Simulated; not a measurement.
# Lattice dynamics of LuN (Fm-3m), part 2 of 3

Wanted: phonon frequencies of LuN (Fm-3m) and what follows from them.

DFT PBEsol, scalar-relativistic, plane waves, PAW; PAW set soft_1.

So far: The structure; Relaxation. The relaxed cell has a = 4.702 Å (conventional setting).

## Step 3: Relaxing to small forces for the phonons

Phonons need a cell at rest on their own settings, so the relaxation is repeated with tight tolerances on forces and stress, using the mesh and the filling of the phonon run that follows.

The input, input.yaml:

```yaml
crystal:
  lattice:
    - [0.0, 2.3508731303, 2.3508731303]
    - [2.3508731303, 0.0, 2.3508731303]
    - [2.3508731303, 2.3508731303, 0.0]
  atoms:
    - { symbol: Lu, position: [0.0, 0.0, 0.0] }
    - { symbol: "N", position: [0.5, 0.5, 0.5] }
kpoints:
  mp_grid: { grid: [16, 16, 16] }
hamiltonian:
  xc: pbesol
  pseudopotentials: { kind: paw, paw: { folder: soft_1 }, xc_functional: pbe }
scf:
  occupations: { method: methfessel_paxton, width: 0.2 }
output:
  forces: true
  stress: true
  eigenvalues: true
relax:
  adjacent_minimum: "off"
  f_tol: 0.001
  max_steps: 60
  cell: { stress_tol: 0.01 }
```

The run is started by

```
$ dft run input.yaml --threads 4 --pin off --max-ram 10240MiB --backend cpu --events-out ev --progress --plain --runs-dir out
```

Numbers of over 12 decimals in the logs are rounded to 6 here.

What it wrote:

```text
[...]
Crystal: 2 atoms, lattice volume = 25.985 Å³
Basis set: ecut = 420 eV, 531 PW (Γ), exchange–correlation on 48×48×48 points (8 copies of the dense FFT grid, shifted against one another)
Bands: 19, of which v1, the nominal top of the filled ones, is band 15 counted from 1 (14 counted from 0)
Symmetry: 48 space group operations
[...]
k-points: 145 of 4096
[...]
k-point 144: bands = [... 11 lower, 14.1267, 14.8179, 14.9609, 14.9609, 21.4807, 21.4807, 25.6939, 26.2944]
--- Relaxed structure (1 steps of the walk, 1 accepted, 1 SCFs on fresh bases) ---
[...]
cell:  # Å, volume = 25.9847 Å³
    - [0.0, 2.3508731303, 2.3508731303]
    - [2.3508731303, 0.0, 2.3508731303]
    - [2.3508731303, 2.3508731303, 0.0]
  atoms:
    - { symbol: Lu, position: [0.0, 0.0, 0.0] }
    - { symbol: N, position: [0.5, 0.5, 0.5] }
[key lines of the parts left out:]
SCF converged after 7 iterations
Free energy (F): -14994.444245 eV
Fermi energy:    17.218140 eV
P = ⅓ Tr σ = 0.0038 GPa (0.038 kbar)
```

The job ended after 3.2 s (4 threads of Arm Neoverse V2, shared host; peak memory 0.43 GiB).

Little changed from the start: no atom moved by 0.005 Å and no cell edge by 0.1 %.

Numbers from this step:

| Item | Value |
| --- | --- |
| pressure | 0.003813 GPa |

The forces vanish by symmetry and the pressure is 0.004 GPa, within the tolerances set. The cell now holds 12.99 Å³/atom.

## Step 4: Zone-centre response

The zone centre comes first: it holds the modes that light can see, as far as symmetry allows. No field response is asked, since the mesh shows no gap.

input.yaml: that of step 3 with these lines changed.

```diff
@@ -16,9 +16,4 @@
 output:
-  forces: true
-  stress: true
   eigenvalues: true
-relax:
-  adjacent_minimum: "off"
-  f_tol: 0.001
-  max_steps: 60
-  cell: { stress_tol: 0.01 }
+phonons:
+  method: dfpt
```

What it wrote:

```text
[...]
Crystal: 2 atoms, lattice volume = 25.985 Å³
Basis set: ecut = 420 eV, 531 PW (Γ), exchange–correlation on 48×48×48 points (8 copies of the dense FFT grid, shifted against one another)
Bands: 19, of which v1, the nominal top of the filled ones, is band 15 counted from 1 (14 counted from 0)
Symmetry: 48 space group operations
k-points: 349 of 4096 (irreducible under 8 space group operations, time reversal used)
[...]
SCF iter   1: F=—  HF=-14994.532625 eV  |F-HF|=—  |Δ(HF+E_count)|=         —  Δρ=5.03e-2  dr2=4.87e-1  ethr=3.10e-3  ⟨swp⟩=5.3  Hψ=37905  notcnv=0
[...]
SCF iter  12: F=-14994.444245 eV  HF=-14994.444245 eV  |F-HF|=1.27e-11  |Δ(HF+E_count)|=  1.82e-12  S|Δr|=    0.00e0  Δρ=1.16e-7  dr2=3.32e-12  ethr=1.00e-12  ⟨swp⟩=10.0  Hψ=51777  notcnv=0
SCF 1 converged in 12 iterations: F = -14994.444245 eV  dr2 = 3.32e-12
[...]
DFPT response loops at Γ: preconditioner auto → Kerker (q_TF=auto, 2.794 Å⁻¹) (partly filled bands, converged f_vac=0.000); β = 1.00, the filter's whole step (`scf.mixing.beta` (0.50) is not read by the response loops under this deck's `scf.mixing.preconditioner`; to damp them name `kerker` or `kerker_dos`, under which they read `scf.mixing.beta`, and type it under 1.00, their step now; both keys bind the ground state too); Broyden in place of MSR1
SCF converged after 12 iterations
[...]
Free energy (F): -14994.444245 eV
[...]
Internal energy: -14994.444596 eV  (E = F + TS)
E sigma→0 (E₀):  -14994.444333 eV
Entropy (-TS):   0.000351 eV (0.176 meV/atom)
Fermi energy:    17.218139 eV
[...]
--- Band table (eV; the first three rows and the last of 349) ---
  k-point 0: bands = [... 11 lower, 14.1376, 17.3167, 17.3167, 17.3167, 20.3995, 20.3995, 20.3995, 20.8842]
  k-point 1: bands = [... 11 lower, 14.1377, 16.9779, 17.1404, 17.1404, 20.4484, 20.5226, 20.5226, 21.1912]
  k-point 2: bands = [... 11 lower, 14.1383, 16.2345, 16.7072, 16.7072, 20.5289, 20.8608, 20.8608, 21.9459]
  k-point 348: bands = [... 11 lower, 14.1267, 14.8179, 14.9609, 14.9609, 21.4807, 21.4807, 25.6939, 26.2944]
--- Phonons (Γ-DFPT): 2 representative perturbations + reference, on 349 of 4096 k-points (Σ response iterations 7) ---
  k mesh reduced under 8 symmetry operations, with k and −k counted as one. Each operation leaves every solved perturbation unchanged. A smaller set is not used because it would not reduce the number of displacements times k-points to solve
  ASR residual: 6.943e-5 → 0.000e0 eV/Å²; symmetrization residual: 6.175e-7 eV/Å²
  ASR residual per site (eV/Å²): 4.85e-5 6.94e-5
  Γ frequencies (cm⁻¹): 0.00 0.00 0.00 235.29 235.29 235.29
  non-analytic LO–TO correction: not included (Born effective charges unavailable; polar crystals: no LO–TO splitting at Γ)
```

Wall time 14 s (4 threads); peak memory 0.84 GiB.

Numbers from this step:

| Property | Result |
| --- | --- |
| sum-rule residual before enforcement | 6.94e-5 eV/Å² |
| point group | m-3m |
| highest optical mode at the zone centre (no LO-TO term) | 235.3 cm⁻¹ |
| lowest optical zone-centre mode | 235.3 cm⁻¹ |

Patterns of degenerate modes are one choice out of their space. Modes at Γ, with each element's share of the kinetic energy:

```
mode  frequency (cm⁻¹)  symmetry  Lu %  N %
   1               0.0  acoustic    93    7
   2               0.0  acoustic    93    7
   3               0.0  acoustic    93    7
   4             235.3       T1u     7   93
   5             235.3       T1u     7   93
   6             235.3       T1u     7   93
```

Displacements in mode 5 (235.3 cm⁻¹), the largest set to 1:
```
Lu1  0.00 -0.08  0.01
N2   0.00  1.00 -0.08
```

Before it was imposed, the acoustic sum rule was missed by 6.9e-5 eV/Å². Small misses are needed for a sound result but don't prove that mesh and cutoff are converged. The lowest optical mode is real, 235 cm⁻¹.

## Step 5: Phonons on a q mesh

Stability and thermal properties need the whole zone. Linear response on a 4×4×4 q mesh gives force constants as far as a supercell of that size would.

input.yaml: that of step 4 with these lines changed.

```diff
@@ -19 +19,8 @@
   method: dfpt
+  qmesh: [4, 4, 4]
+  temperatures: { t_max: 1000, t_step: 50 }
+  qpath:
+    path:
+      - [[0.0, 0.0, 0.0], [0.5, 0.0, 0.5], [0.625, 0.25, 0.625]]
+      - [[0.375, 0.375, 0.75], [0.0, 0.0, 0.0], [0.5, 0.5, 0.5], [0.5, 0.25, 0.75], [0.5, 0.0, 0.5]]
+    npoints: 10
```

What it wrote:

```text
[...]
Crystal: 2 atoms, lattice volume = 25.985 Å³
Basis set: ecut = 420 eV, 531 PW (Γ), exchange–correlation on 48×48×48 points (8 copies of the dense FFT grid, shifted against one another)
Bands: 19, of which v1, the nominal top of the filled ones, is band 15 counted from 1 (14 counted from 0)
Symmetry: 48 space group operations
k-points: 145 of 4096
[...]
SCF iter   1: F=—  HF=-14994.532428 eV  |F-HF|=—  |Δ(HF+E_count)|=         —  Δρ=5.03e-2  dr2=4.87e-1  ethr=3.10e-3  ⟨swp⟩=5.3  Hψ=15748  notcnv=0
[...]
SCF iter  12: F=-14994.444245 eV  HF=-14994.444245 eV  |F-HF|=0.00e0  |Δ(HF+E_count)|=  7.28e-12  S|Δr|=    0.00e0  Δρ=1.14e-7  dr2=3.22e-12  ethr=1.00e-12  ⟨swp⟩=9.9  Hψ=21307  notcnv=0
SCF 1 converged in 12 iterations: F = -14994.444245 eV  dr2 = 3.22e-12
[...]
SCF iter   3: F=-14994.444245 eV  HF=-14994.444245 eV  |F-HF|=3.64e-12  |Δ(HF+E_count)|=    0.00e0  S|Δr|=    0.00e0  Δρ=8.29e-8  dr2=1.77e-12  ethr=1.00e-12  ⟨swp⟩=3.3  Hψ=8867  notcnv=0
SCF 2 converged in 3 iterations: F = -14994.444245 eV  dr2 = 1.77e-12
phonons: the bands overlap, so this run is a metal and interpolates without the dipole-dipole term. If the crystal is really an insulator or semiconductor, its LO-TO splitting is missing
NSCF: frozen V_eff on 145 k-points
WARN: eigensolver did not converge in 10 slots of this pass, the one above among them; of largest residual over every band (k=113): 1 band(s) unlocked (lowest unlocked band 18, counted from 0; max residual 3.72e-3 eV among the unlocked bands, 3.72e-3 eV over every band); of lowest unlocked band (k=49): band 18
[...]
DFPT response loops at q = (0, 0, 0) (fractional): preconditioner auto → Kerker (q_TF=auto, 2.794 Å⁻¹) (partly filled bands, converged f_vac=0.000); β = 1.00, the filter's whole step (`scf.mixing.beta` (0.50) is not read by the response loops under this deck's `scf.mixing.preconditioner`; to damp them name `kerker` or `kerker_dos`, under which they read `scf.mixing.beta`, and type it under 1.00, their step now; both keys bind the ground state too); Broyden in place of MSR1
[...]
SCF converged after 12 iterations
[...]
Free energy (F): -14994.444245 eV
[...]
Internal energy: -14994.444596 eV  (E = F + TS)
E sigma→0 (E₀):  -14994.444333 eV
Entropy (-TS):   0.000351 eV (0.176 meV/atom)
Fermi energy:    17.218139 eV
[...]
--- Band table (eV; the first three rows and the last of 145) ---
  k-point 0: bands = [... 11 lower, 14.1376, 17.3167, 17.3167, 17.3167, 20.3995, 20.3995, 20.3995, 20.8842]
  k-point 1: bands = [... 11 lower, 14.1377, 16.9779, 17.1404, 17.1404, 20.4484, 20.5226, 20.5226, 21.1912]
  k-point 2: bands = [... 11 lower, 14.1383, 16.2345, 16.7072, 16.7072, 20.5289, 20.8608, 20.8608, 21.9459]
  k-point 144: bands = [... 11 lower, 14.1267, 14.8179, 14.9609, 14.9609, 21.4807, 21.4807, 25.6939, 26.2944]
--- Phonons (Γ-DFPT): 2 representative perturbations + reference (Σ response iterations 6) ---
  ASR residual: 6.519e-5 → 0.000e0 eV/Å²; symmetrization residual: 1.680e-6 eV/Å²
  ASR residual per site (eV/Å²): 1.74e-5 6.52e-5
  Γ frequencies (cm⁻¹): 0.00 0.00 0.00 235.29 235.29 235.29
--- Phonons (arbitrary-q DFPT): 8 irreducible q on the 4×4×4 mesh ---
  q = [0.0000, 0.0000, 0.0000] (star 1, of the zone-centre solve; hermiticity 1.27e-6, symmetrization 5.24e-12): 0.00 0.00 0.00 235.29 235.29 235.29
  q = [0.0000, 0.0000, 0.2500] (star 8, 2 solved perturbations on 2176 of 4096 k-point pairs; hermiticity 7.82e-8, symmetrization 9.24e-13): 82.17 82.17 156.95 363.69 363.69 562.08
[...]
q = [0.0000, 0.2500, 0.2500] (star 6, 4 solved perturbations in 3616 linear systems a pass and spin channel, the states on 1160 of 4096 k-point pairs; hermiticity 1.39e-7, symmetrization 2.39e-13): 96.90 96.90 149.90 320.77 320.77 545.28
[...]
sum rule: each row above includes the acoustic sum rule's correction from the zone centre's row sums; it moved no ω² by more than (1.13 cm⁻¹)²
  mesh force constants: q→R imaginary residual 9.27e-19; ASR residual 6.519e-5 → 0.000e0 eV/Å²; symmetrization residual 5.329e-15 eV/Å²
  interpolated dispersion: 62 rows × 6 modes
  density of states and harmonic sums: on the 24×24×24 q-mesh, interpolated from the force constants of a 4×4×4 supercell (no non-analytic term)
  largest difference from the sums on the solved wave vectors: F 1.03e-2 eV, S 1.43e-5 and C_V 4.02e-6 eV/K
  zero-point energy: 0.108180 eV/cell   skipped modes (ω ≤ 0): 3   left out of the sums: 3.62e-5 of the cell's modes: C_V's classical limit lies that fraction below 3 k_B per atom; for a crystal, a wire or a layer, F and S can be off by more, and a phonons.interpolated_qmesh denser along its periods is the remedy for the sampling
```

Run time: 7.2 min. Hardware: 4 threads; peak memory 5.1 GiB; 28 min of CPU time.

This step gave:

```
sum-rule residual before enforcement                    : 6.52e-5 eV/Å²
lowest frequency on the path                            : 0 cm⁻¹
highest frequency on the path or at a solved wavevector : 600.8 cm⁻¹
mean frequency                                          : 290.9 cm⁻¹
Debye temperature (second moment)                       : 620 K
logarithmic mean frequency                              : 241 cm⁻¹
lowest mode on the q mesh (acoustic modes at Γ apart)   : 82.17 cm⁻¹
zero-point energy per atom                              : 54.09 meV
heat capacity at 300 K                                  : 20.65 J/(mol atoms K)
vibrational entropy at 300 K                            : 23.72 J/(mol atoms K)
```

Frequencies (cm⁻¹) solved at each irreducible wavevector; negative means imaginary. Frequencies by wavevector, by row:

```csv
q in reciprocal lattice units,star,mode 1,mode 2,mode 3,mode 4,mode 5,mode 6
0 0 0,1,0,0,0,235.3,235.3,235.3
0 0 0.25,8,82.2,82.2,156.9,363.7,363.7,562.1
0 0 -0.5,4,107,107,225.5,429.3,429.3,586.3
0 0.25 0.25,6,96.9,96.9,149.9,320.8,320.8,545.3
0 0.25 -0.5,24,119.5,137.9,191,393.2,443,526.3
0 0.25 -0.25,12,105.9,133.5,190.1,408.4,430.9,558.7
0 -0.5 -0.5,3,126.2,126.2,179.7,322.6,322.6,484.6
0.25 -0.5 -0.25,6,155.8,159.1,159.1,443.8,443.8,483.9
```

Interpolated from a 4×4×4 q mesh. Phonon branches along the path, in cm⁻¹:

| point | branch 1 | branch 2 | branch 3 | branch 4 | branch 5 | branch 6 |
| --- | --- | --- | --- | --- | --- | --- |
| Γ | 0 | 0 | 0 | 235 | 235 | 235 |
| halfway | 97 | 97 | 150 | 321 | 321 | 545 |
| X | 126 | 126 | 180 | 323 | 323 | 485 |
| halfway | 127 | 143 | 176 | 350 | 387 | 478 |
| U | 127 | 167 | 170 | 400 | 458 | 484 |
| jump to K | 127 | 167 | 170 | 400 | 458 | 484 |
| halfway | 87 | 112 | 168 | 380 | 399 | 562 |
| Γ | 0 | 0 | 0 | 235 | 235 | 235 |
| halfway | 82 | 82 | 157 | 364 | 364 | 562 |
| L | 107 | 107 | 226 | 429 | 429 | 586 |
| halfway | 121 | 135 | 202 | 429 | 437 | 547 |
| W | 156 | 159 | 159 | 444 | 444 | 484 |
| halfway | 140 | 143 | 174 | 384 | 414 | 472 |
| X | 126 | 126 | 180 | 323 | 323 | 485 |

The phonon branches as a text plot (rows in cm⁻¹):

```
    588 |                                    *******
    563 |                    ****           *       **
    538 |      ***          *    *                    **
    513 |    **   **       *               *            *
    488 |           ****  *       **                     ***  ***
    463 |   *           ***                                 **
    438 |               *  ****           *     ************ *
    413 |                  * ***              **            *
    388 |              * **    **   *        *               **
    363 |  *            *        *       *  *                 *
    338 |             **          **       *                   **
    313 |    *********            **      *
    288 | * *                       **
    263 |  *                            **
    238 |**                          ****        *
    213 |                                      ** *****
    188 |         ******   *****             **        **     ***
    163 |       **      ****    *           *            *****
    138 |    ***     ****** **** *         *         *****  *****
    113 |   *   *****      **** * **      *    ********
     88 |    ***               ******       ***
     63 |  **                     ***    ***
     38 | *                         **  **
     13 |*                            ***
         Γ           X  U|K            Γ         L        W     X
```

(Part 2 of 3 ends here.)

[Logs are printed without paths, hosts, clocks, repeated set-up lines and the standing remarks that a program may print on its own settings, such as how far it seeks lower states.]

[Hosts, paths, dates, database ids (printed as entryN), source tags and the programs' standing remarks are cut or masked in the printed files.]
